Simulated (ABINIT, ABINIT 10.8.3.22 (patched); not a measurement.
**AlAs (F-43m): changed settings of a GW run in ABINIT**

A base run on AlAs (F-43m), then changed inputs.

Calculated with ABINIT 10.8.3.22 (patched build); LDA and many-body steps on it, plane waves.

This is a report of a sequence of runs, with most program output left out.

### Step 1. Starting point

The structure is cubic, space group F-43m (No. 216). Conventional cell: a = 5.661 Å, b = 5.661 Å, c = 5.661 Å, α = 90.00°, β = 90.00°, γ = 90.00°. Nearest to Al lie 4 As at 2.45 Å. Nearest to As lie 4 Al at 2.45 Å. Farther neighbours are not listed.

The cell and positions come from the Crystallography Open Database and are kept as given unless a step says otherwise.

### Step 2. Screening, 4×4×4 mesh, 43 bands, screening to 122.5 eV

This step: ABINIT 10.8.3.22 (patched build); RPA screening on LDA, plane waves, norm-conserving pseudopotentials.

The RPA dielectric matrix is built and inverted for each q.

run.abi reads:

```
acell 3*1.0 Angstrom
rprim 
  0.000000000000 2.830400000000 2.830400000000
  2.830400000000 0.000000000000 2.830400000000
  2.830400000000 2.830400000000 -0.000000000000
ntypat 2
znucl 13 33
natom 2
typat 1 2
xred 
  0.000000000000 0.000000000000 0.000000000000
  0.250000000000 0.250000000000 0.250000000000
pp_dirpath "pseudos"
pseudos "Al.upf, As.upf"
ecut 34
ngkpt 4 4 4
nshiftk 1
shiftk 0 0 0
kptopt 1
chksymbreak 0
istwfk *1
occopt 1
irdwfk 1
optdriver 3
nband 43
ecuteps 4.5
inclvkb 2
awtr 1
symchi 1
indata_prefix "in"
outdata_prefix "out"
tmpdata_prefix "tmp"
```

Command:

```sh
$ abinit run.abi > log
```

The job ended after 34 s (1 MPI rank of Arm Neoverse N1, shared host; peak memory 0.19 GiB).

Numbers from this step:

```
ε∞ with local fields, on this mesh, along the program's q direction : 15.63
the same without local fields                                       : 17.54
plasma frequency                                                    : 23.39 eV
plane waves in the screening matrix                                 : 137
```

Local fields lower ε∞ by 11 %. On a Γ-centred mesh this coarse the value itself is usually too large, while a short band sum pulls it down.

### Step 3. Base

The self-energy is evaluated for the states that the input lists, and the levels follow from it, in one-shot runs by the linearised quasiparticle equation.

This step: G0W0 on LDA, plane waves, norm-conserving pseudopotentials.

Edit run.abi of step 2 so:

```diff
@@ -23,8 +23,17 @@
 irdwfk 1
-optdriver 3
+optdriver 4
 nband 43
+gwcalctyp 0
+ecutsigx 34
+symsigma 1
+nkptgw 2
+kptgw 
+  0.0000000000 0.0000000000 0.0000000000
+  0.5000000000 0.5000000000 0.0000000000
+bdgw 
+  7 13
+  8 11
 ecuteps 4.5
-inclvkb 2
-awtr 1
-symchi 1
+irdscr 1
+ppmodel 1
 indata_prefix "in"
```

Command:

```sh
$ abinit run.abi > log
```

It took 13 s on 1 MPI rank; peak memory 0.19 GiB.

Numbers from this step:

```
G0W0 gap on the points computed              : 2.217 eV
starting gap on the mesh                     : 1.351 eV
k of the valence top                         : 0, 0, 0
k of the conduction bottom                   : 0.5, 0.5, 0
Z at the valence top                         : 0.784
Z at the conduction bottom                   : 0.801
least direct G0W0 gap on the computed points : 2.885 eV
```

The gap on the mesh goes from 1.35 eV to 2.22 eV, a correction of +0.87 eV.

### Step 4. Coulomb singularity

Edit run.abi of step 3 so:

```diff
@@ -38,2 +38,3 @@
 ppmodel 1
+gw_icutcoul 3
 indata_prefix "in"
```

Command:

```sh
$ abinit run.abi > log
```

Wall time 12 s (1 MPI rank); peak memory 0.19 GiB.

This step gave:

- G0W0 gap on the points computed: 2.208 eV
- starting gap on the mesh: 1.351 eV
- k of the valence top: 0, 0, 0
- k of the conduction bottom: 0.5, 0.5, 0
- Z at the valence top: 0.791
- Z at the conduction bottom: 0.808
- least direct G0W0 gap on the computed points: 2.876 eV

Against G0W0 in ABINIT (4×4×4 mesh, 43 bands, screening to 122.5 eV, Godby-Needs plasmon pole), the gap moves by −0.009 eV.

### Step 5. Side by side

Times are wall times on 1 MPI rank of Arm Neoverse N1, shared host, good to a factor of about two. A run's time includes the screening step that it read.

```csv
run,mesh,bands,screening cutoff (eV),DFT gap (eV),gap on the mesh (eV),direct (eV),ε∞ used,time
base,4×4×4,43,122.5,1.351,2.217,2.885,15.63,47 s
Coulomb singularity,4×4×4,43,122.5,1.351,2.208,2.876,15.63,47 s
```

### Step 6. Outcome

```json
{
  "base": "2.217 eV",
  "Coulomb singularity": "2.208 eV",
  "known limits": "not at the basis limit; exchange with frozen shells missing; no spin-orbit coupling; coarse k mesh"
}
```

Coulomb singularity: −0.009 eV against base (keys changed: gw_icutcoul). Bands and cutoff are finite, so the gap is not at the basis limit. The miss can reach some tenths of an eV and take either sign; the mesh is an error of its own. In the G0W0 runs levels were corrected at 2 k points alone, so a gap called «on the mesh» is the least over those, and an edge elsewhere would be missed. The 4×4×4 mesh is coarse for this cell, which bears on the long-range parts of exchange and screening. The norm-conserving file of at least one element keeps a d shell over frozen s and p shells of the same row. Exchange with those shells is missing from the self-energy, an error of 0.3 to 0.9 eV in cases checked, whose sign depends on which edge lies on those atoms. The many-body steps are scalar-relativistic: spin-orbit coupling is not in them.

[Paths, hosts, dates, memory and timing lines, banners, echoed tables and standing remarks are left out of the program output.]

[Logs are printed without paths, hosts, clocks, repeated set-up lines and the standing remarks that a program may print on its own settings, such as how far it seeks lower states.]

[Runs of the session that timed out or met a known fault of the program may be left out.]

[Hosts, paths, dates, database ids (printed as entryN), source tags and the programs' standing remarks are cut or masked in the printed files.]

[G0W0 gaps are taken among the corrected bands and points alone; a level outside them can change the order at an edge.]

[Where the unnamed code stands beside ABINIT at settings called matched, ABINIT's density can come from a denser mesh and the files from another edition; pairs whose starting gaps differed by over 0.03 eV were left out, so agreement reads better than it is.]
